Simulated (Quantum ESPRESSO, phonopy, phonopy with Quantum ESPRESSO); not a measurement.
# CaSe (Fm-3m): phonons against volume, part 8 of 8

Aim: how the vibrations of CaSe shift with volume, and the expansion that follows.

Experimental results on record:
- heat capacity C_P per formula unit 48.1 J/mol/K near room temperature (given in “High-Throughput Prediction of Finite-Temperature Properties using the Quasi-Harmonic Approximation”, 2016, arXiv:1603.06924)

Quantum ESPRESSO 7.5; DFT PBE, scalar-relativistic, plane waves, GBRV ultrasoft pseudopotentials.

So far. Step 24 (Lattice dynamics at this volume, V/V0 0.97): The time given is that of the 2 pw.x runs on displaced cells behind this step. Step 25 (Ground state at this cell, V/V0 1.05): The run ends at a pressure of -2.11 GPa.

The database entry behind the starting cell differs from later determinations by our own check (0.1 to 0.3 % short, probably kX units), so it need not match the best structure at ambient conditions.

### 26. Zone-centre response

In a polar crystal the Born charges and ε∞ give the long-range dipole term that a finite supercell misses. They are those of this k-mesh and were not tested on a denser one; where the gap is small they converge slowly, and the LO modes with them.

Input file ph.in:

```
phonons
 &inputph
    prefix='x',
    outdir='./tmp',
    fildyn='x.dyn',
    tr2_ph=1.0d-18,
    epsil=.true.,
 /
0.000000000 0.000000000 0.000000000
```

Input file scf.in:

```
 &control
    calculation='scf',
    prefix='x',
    outdir='./tmp',
    pseudo_dir='./pseudo',
    tprnfor=.true.,
    tstress=.true.,
 /
 &system
    ibrav=0,
    nat=2,
    ntyp=2,
    ecutwfc=40.0,
    ecutrho=240.0,
    occupations='fixed',
    nbnd=10,
 /
 &electrons
    conv_thr=1.0d-12,
    mixing_beta=0.7,
    electron_maxstep=100,
 /
ATOMIC_SPECIES
 Ca     40.0780  Ca.upf
 Se     78.9710  Se.upf
CELL_PARAMETERS angstrom
     0.000000000    3.027444277    3.027444277
     3.027444277    0.000000000    3.027444277
     3.027444277    3.027444277    0.000000000
ATOMIC_POSITIONS crystal
 Ca     0.000000000   0.000000000   0.000000000
 Se     0.500000000   0.500000000   0.500000000
K_POINTS automatic
 8 8 8 0 0 0
```

Run with:

```bash
> OMP_NUM_THREADS=1 mpirun -n 4 ph.x -nk 4 -in ph.in > ph.out
```

The log of the run:

```text
[banner, memory and clock lines left out]
Program PHONON v.7.5

     ./tmp/x.save/

     IMPORTANT: XC functional enforced from input :
     Exchange-correlation= PBE
                           (   1   4   3   4   0   0   0)
     Any further DFT definition will be discarded
     Please, verify this is what you really want

     G-vector sticks info

     Reading collected, re-writing distributed wavefunctions in ./tmp/

     Number and degeneracy of irreps per q-point
       N         xq(1)         xq(2)         xq(3)   N irreps
[...]
freq (    1) =      -0.104751 [THz] =      -3.494114 [cm-1]
     freq (    2) =      -0.104751 [THz] =      -3.494114 [cm-1]
     freq (    3) =      -0.104751 [THz] =      -3.494114 [cm-1]
     freq (    4) =       4.507582 [THz] =     150.356755 [cm-1]
     freq (    5) =       4.507582 [THz] =     150.356755 [cm-1]
     freq (    6) =       4.507582 [THz] =     150.356755 [cm-1]
 **************************************************************************

     Mode symmetry, O_h (m-3m)  point group:

     freq (   1-   3) =         -3.5  [cm-1]   --> T_1u G_15  G_4- I
     freq (   4-   6) =        150.4  [cm-1]   --> T_1u G_15  G_4- I
```

The job ended after 89 s (4 MPI ranks of Arm Neoverse V2, shared host).

The Born charges sum to zero within 0.0051 e; the rest is removed before use. Acoustic frequencies in this log differ from zero by the error of the sum rule, which ph.x does not impose.

### 27. Forces on a displaced cell

One atom (for the harmonic constants) or a pair of atoms (for the cubic ones) is moved by a few hundredths of an ångström; the forces on all atoms give a column of force constants. The threshold is tight because the forces are small.

System of this step: CaSe. Symmetry: Imm2, No. 44, orthorhombic system. The conventional cell has a = 8.563 Å, b = 12.110 Å, c = 8.563 Å, α = 90.00°, β = 90.00°, γ = 90.00°. Ca has 6 Se at 3.01 to 3.04 Å nearest. Nearest to Ca lie 6 Se at 3.03 Å. Ca has 6 Se at 3.03 Å nearest. Nearest to Se lie 6 Ca at 3.03 Å. Farther neighbours and most contacts between anions are not listed.

Input file disp-00001.in:

```
 &control
    calculation='scf',
    prefix='x',
    outdir='./tmp',
    pseudo_dir='./pseudo',
    tprnfor=.true.,
    disk_io='none',
 /
 &system
    ibrav=0,
    nat=16,
    ntyp=2,
    ecutwfc=40.0,
    ecutrho=240.0,
    occupations='fixed',
    nbnd=66,
 /
 &electrons
    conv_thr=1.0d-11,
    mixing_beta=0.7,
    electron_maxstep=100,
 /
ATOMIC_SPECIES
 Ca     40.0780  Ca.upf
 Se     78.9710  Se.upf
CELL_PARAMETERS angstrom
     0.000000000    6.054888553    6.054888553
     6.054888553    0.000000000    6.054888553
     6.054888553    6.054888553    0.000000000
ATOMIC_POSITIONS crystal
 Ca     0.002335656   0.000000000   0.000000000
 Ca     0.500000000   0.000000000   0.000000000
 Ca     0.000000000   0.500000000   0.000000000
 Ca     0.500000000   0.500000000   0.000000000
 Ca     0.000000000   0.000000000   0.500000000
 Ca     0.500000000   0.000000000   0.500000000
 Ca     0.000000000   0.500000000   0.500000000
 Ca     0.500000000   0.500000000   0.500000000
 Se     0.250000000   0.250000000   0.250000000
 Se     0.750000000   0.250000000   0.250000000
 Se     0.250000000   0.750000000   0.250000000
 Se     0.750000000   0.750000000   0.250000000
 Se     0.250000000   0.250000000   0.750000000
 Se     0.750000000   0.250000000   0.750000000
 Se     0.250000000   0.750000000   0.750000000
 Se     0.750000000   0.750000000   0.750000000
K_POINTS automatic
 3 3 3 0 0 0
```

Run with:

```bash
> OMP_NUM_THREADS=1 mpirun -n 2 pw.x -nk 2 -in disp-00001.in > disp-00001.out
```

The log of the run:

```text
[banner, memory and clock lines left out]
Program PWSCF v.7.5

     Message from routine setup:
     using ibrav=0 with symmetry is DISCOURAGED, use correct ibrav instead

     G-vector sticks info

     bravais-lattice index     =            0
     lattice parameter (alat)  =      16.1815  a.u.
     unit-cell volume          =    2996.0224 (a.u.)^3
     number of atoms/cell      =           16
     number of atomic types    =            2
     number of electrons       =       128.00
[...]
atom    1 type  1   force =     0.00000000   -0.00197608   -0.00197608
     atom    2 type  1   force =     0.00000000    0.00060704    0.00060704
     atom    3 type  1   force =     0.00051689   -0.00001271    0.00008991
[...]
atom   15 type  2   force =     0.00000313    0.00008391    0.00008391
     atom   16 type  2   force =     0.00000019    0.00000073    0.00000073

     Total force =     0.003348     Total SCF correction =     0.000006
     Message from routine punch:
     Nothing written, as per user request (disk_io='none')
[key lines of the parts left out:]
!    total energy              =    -950.59552393 Ry
convergence has been achieved in  13 iterations
```

Run time: 3.5 min. Hardware: 2 MPI ranks.

### 28. Phonons, V/V0 1.05

This step: DFT PBE, scalar-relativistic, plane waves, GBRV ultrasoft pseudopotentials (phonopy with Quantum ESPRESSO 4.10.0 / 7.5).

Wall time 3.5 min (4 threads).

No mode is imaginary beyond numerical noise along the path. The highest zone-centre mode (no LO–TO term) moved by -11.2 % for a volume change of +5.0 %.

The time given is that of the 2 pw.x runs on displaced cells behind this step.

### 29. How the modes move with volume

This step: DFT PBE, scalar-relativistic, plane waves, GBRV ultrasoft pseudopotentials (phonopy 4.10.0).

Numbers from this step:

```yaml
share_of_modes_with_a_negative_grueneisen_parameter: 0.001
```

Mean Grüneisen, by row:

| T (K) | heat-capacity-weighted mean | root mean square |
| --- | --- | --- |
| 50 | 1.27 | 1.464 |
| 100 | 1.447 | 1.615 |
| 200 | 1.495 | 1.653 |
| 300 | 1.504 | 1.659 |
| 500 | 1.508 | 1.662 |
| 800 | 1.51 | 1.664 |

Table of mean mode Grueneisen parameter by wavenumber:

| wavenumber (cm⁻¹) | mean mode Grueneisen parameter |
| --- | --- |
| 4.2 | - |
| 12.6 | - |
| 21.0 | 1.64 |
| 29.4 | 0.123 |
| 37.9 | 0.502 |
| 46.3 | 1.12 |
| 54.7 | 0.35 |
| 63.1 | 1.04 |
| 71.5 | 0.728 |
| 79.9 | 0.694 |
| 88.3 | 0.705 |
| 96.8 | 0.978 |
| 105.2 | 1.14 |
| 113.6 | 1.27 |
| 122.0 | 1 |
| 130.4 | 1.26 |
| 138.8 | 1.56 |
| 147.2 | 2.05 |
| 155.6 | 2.25 |
| 164.1 | 2.26 |
| 172.5 | 2.28 |
| 180.9 | 2.24 |
| 189.3 | 2.15 |
| 197.7 | 1.76 |
| 206.1 | 1.49 |
| 214.5 | 1.3 |
| 222.9 | 1.22 |
| 231.4 | 1.13 |
| 239.8 | 1.1 |
| 248.2 | 1.08 |

Volume series, by row:

| V/V0 | V (Å³/atom) | pressure (GPa) | E - E0 (meV/atom) | gap (eV) | zero-point energy (meV/atom) | lowest on the path (cm⁻¹) | highest at Gamma without the LO-TO term (cm⁻¹) |
| --- | --- | --- | --- | --- | --- | --- | --- |
| 0.97 | 25.63 | 1.557 | 3.87 | 2.005 | 28.1 | 0 | 180.9 |
| 0.985 | 26.03 | 0.749 | 0.975 | 2.042 | 27.43 | 0 | 174.9 |
| 1 | 26.43 | 0.001 | 0 | 2.077 | 26.78 | 0 | 169.1 |
| 1.015 | 26.82 | -0.691 | 0.805 | 2.109 | 26.14 | 0 | 163.3 |
| 1.03 | 27.22 | -1.333 | 3.262 | 2.14 | 25.51 | 0 | 157.6 |
| 1.05 | 27.75 | -2.115 | 8.896 | 2.178 | 24.7 | 0 | 150.2 |

Table of optical frequency at Gamma without the LO-TO term, mode 4 by V/V0:

| V/V0 | optical frequency at Gamma without the LO-TO term, mode 4 (cm⁻¹) |
| --- | --- |
| 0.9700 | 181 |
| 0.9850 | 175 |
| 1.0000 | 169 |
| 1.0150 | 163 |
| 1.0300 | 158 |
| 1.0500 | 150 |

Grüneisen at points, by row:

| point | branch | frequency (cm⁻¹) | mode Grüneisen parameter |
| --- | --- | --- | --- |
| Γ | 4 | 169.1 | 2.3 |
| Γ | 6 | 252.4 | 1.09 |
| X | 1 | 81.4 | -0.01 |
| X | 3 | 121.1 | 0.03 |
| X | 4 | 174.5 | 2.44 |
| X | 6 | 184.7 | 2.52 |
| U | 1 | 91.5 | 0.99 |
| U | 2 | 113.3 | 0.08 |
| U | 3 | 119.9 | 0.88 |
| U | 4 | 162.5 | 2.45 |
| U | 5 | 187.7 | 2.34 |
| U | 6 | 189.2 | 1.86 |
| K | 1 | 91.5 | 0.99 |
| K | 2 | 113.3 | 0.08 |
| K | 3 | 119.9 | 0.88 |
| K | 4 | 162.5 | 2.45 |
| K | 5 | 187.7 | 2.34 |
| K | 6 | 189.2 | 1.86 |
| L | 1 | 114.3 | 1.92 |
| L | 3 | 145.1 | 2.15 |
| L | 5 | 153.8 | 1.15 |
| L | 6 | 247 | 1.03 |
| W | 1 | 105.3 | 0.07 |
| W | 3 | 121.2 | 1.65 |
| W | 4 | 165.5 | 1.85 |
| W | 5 | 185.5 | 2.32 |

### 30. Quasi-harmonic fit by phonopy

This step gave:

| Quantity | Value |
| --- | --- |
| volume expansion coefficient at 300 K | 51.33 1e-6/K |
| isothermal bulk modulus at 300 K | 44.48 GPa |
| C_P at 300 K | 24.53 J/mol-atom/K |
| Grüneisen parameter at 300 K | 1.543 |

The energy (each curve on its own zero) by volume; values in meV/atom:

| volume (Å³/atom) | static | F at 0 K | F at 300 K | F at 900 K |
| --- | --- | --- | --- | --- |
| 25.634 | 3.87 | 5.53 | 8.57 | 17.4 |
| 26.030 | 0.98 | 1.97 | 3.85 | 9.27 |
| 26.427 | 0 | 0.34 | 1.04 | 3.01 |
| 26.823 | 0.8 | 0.5 | 0 | -1.49 |
| 27.219 | 3.26 | 2.33 | 0.6 | -4.4 |
| 27.748 | 8.9 | 7.15 | 3.74 | -5.99 |

Phonopy-qha, vinet fit of F(V) at each temperature; no electronic free energy. Qha vinet, by row:

| T (K) | fitted volume (Å³/atom) | alpha_V (1e-6/K) | B_T (GPa) | C_P (J/mol-atom/K) | Grueneisen |
| --- | --- | --- | --- | --- | --- |
| 100 | 26.63 | 34.15 | 46.66 | 17.71 | 1.446 |
| 150 | 26.68 | 42.96 | 46.14 | 21.45 | 1.501 |
| 200 | 26.74 | 47.13 | 45.6 | 23.1 | 1.522 |
| 250 | 26.8 | 49.59 | 45.05 | 23.98 | 1.534 |
| 300 | 26.87 | 51.33 | 44.48 | 24.53 | 1.543 |
| 350 | 26.94 | 52.72 | 43.91 | 24.91 | 1.552 |
| 400 | 27.01 | 53.93 | 43.34 | 25.21 | 1.559 |
| 450 | 27.09 | 55.04 | 42.76 | 25.46 | 1.567 |
| 500 | 27.16 | 56.12 | 42.17 | 25.68 | 1.575 |
| 550 | 27.24 | 57.18 | 41.58 | 25.88 | 1.582 |
| 600 | 27.32 | 58.24 | 40.98 | 26.08 | 1.59 |
| 650 | 27.4 | 59.31 | 40.38 | 26.27 | 1.598 |

Volume expansion coefficient, phonopy-qha, Vinet against temperature:

temperature (K), volume expansion coefficient, phonopy-qha, Vinet (1e-6/K) and a bar from the least value:
```
       75       25.8 
      100       34.1 #######
      125       39.5 ############
      150       43.0 ###############
      200       47.1 ###################
      225       48.5 ####################
      250       49.6 #####################
      275       50.5 ######################
      300       51.3 ######################
      325       52.0 #######################
      350       52.7 ########################
      400       53.9 #########################
      425       54.5 #########################
      450       55.0 ##########################
      475       55.6 ##########################
      500       56.1 ###########################
      525       56.6 ###########################
      550       57.2 ############################
      600       58.2 #############################
      625       58.8 #############################
      650       59.3 ##############################
      675       59.9 ##############################
```

The fit gives a volume expansion of 51.3 × 10⁻⁶/K at 300 K.

### 31. Outcome

```yaml
volume_expansion_coefficient_at_300_k: 51.33 1e-6/K
isothermal_bulk_modulus_at_300_k: 44.48 GPa
c_p_at_300_k: 24.53 J/mol-atom/K
grueneisen_parameter_at_300_k: 1.543
mean_mode_grueneisen_parameter_at_300_k: 1.50
```

**Reading.** Near room temperature CaSe expands by 51.3 × 10⁻⁶/K in volume by PBE, with C_P = 24.5 J/(mol K) per mole of atoms and B_T = 44.5 GPa. The q-mesh is coarse, and the expansion can converge slowly with it. The table stops at 675 K because beyond it the fitted volume comes within 1 % of the largest computed cell, where the fit loses its support. C_P at room temperature is 98 % of the classical 3R an atom. A measured heat capacity per formula unit near room temperature is 48.1 J/mol/K (arXiv:1603.06924); the calculated 49.1 J/mol/K differs by +2 %. The heat-capacity-weighted Grüneisen parameter goes from 1.27 at 50 K to 1.51 at 800 K. Weighting γ by the density of states and each mode's heat capacity at 300 K, modes below 90 cm⁻¹ give about 6 % of the sum of γC that drives the expansion, those up to 170 cm⁻¹ 58 % and the rest 36 %. Among the labelled points γ is largest for branch 6 at X (185 cm⁻¹, 2.5) and most negative for branch 1 at X (81.4 cm⁻¹, -0.01). The supercell is small: only its own wavevectors are exact, and branches between them are interpolated and can be misplaced.

[Logs are printed without paths, hosts, clocks, repeated set-up lines and the standing remarks that a program may print on its own settings, such as how far it seeks lower states.]

[Hosts, paths, dates, database ids (printed as entryN), source tags and the programs' standing remarks are cut or masked in the printed files.]

[A step with changed settings may run another functional than the one named; its input shows which.]

[Of the runs on displaced cells, only some may be shown.]
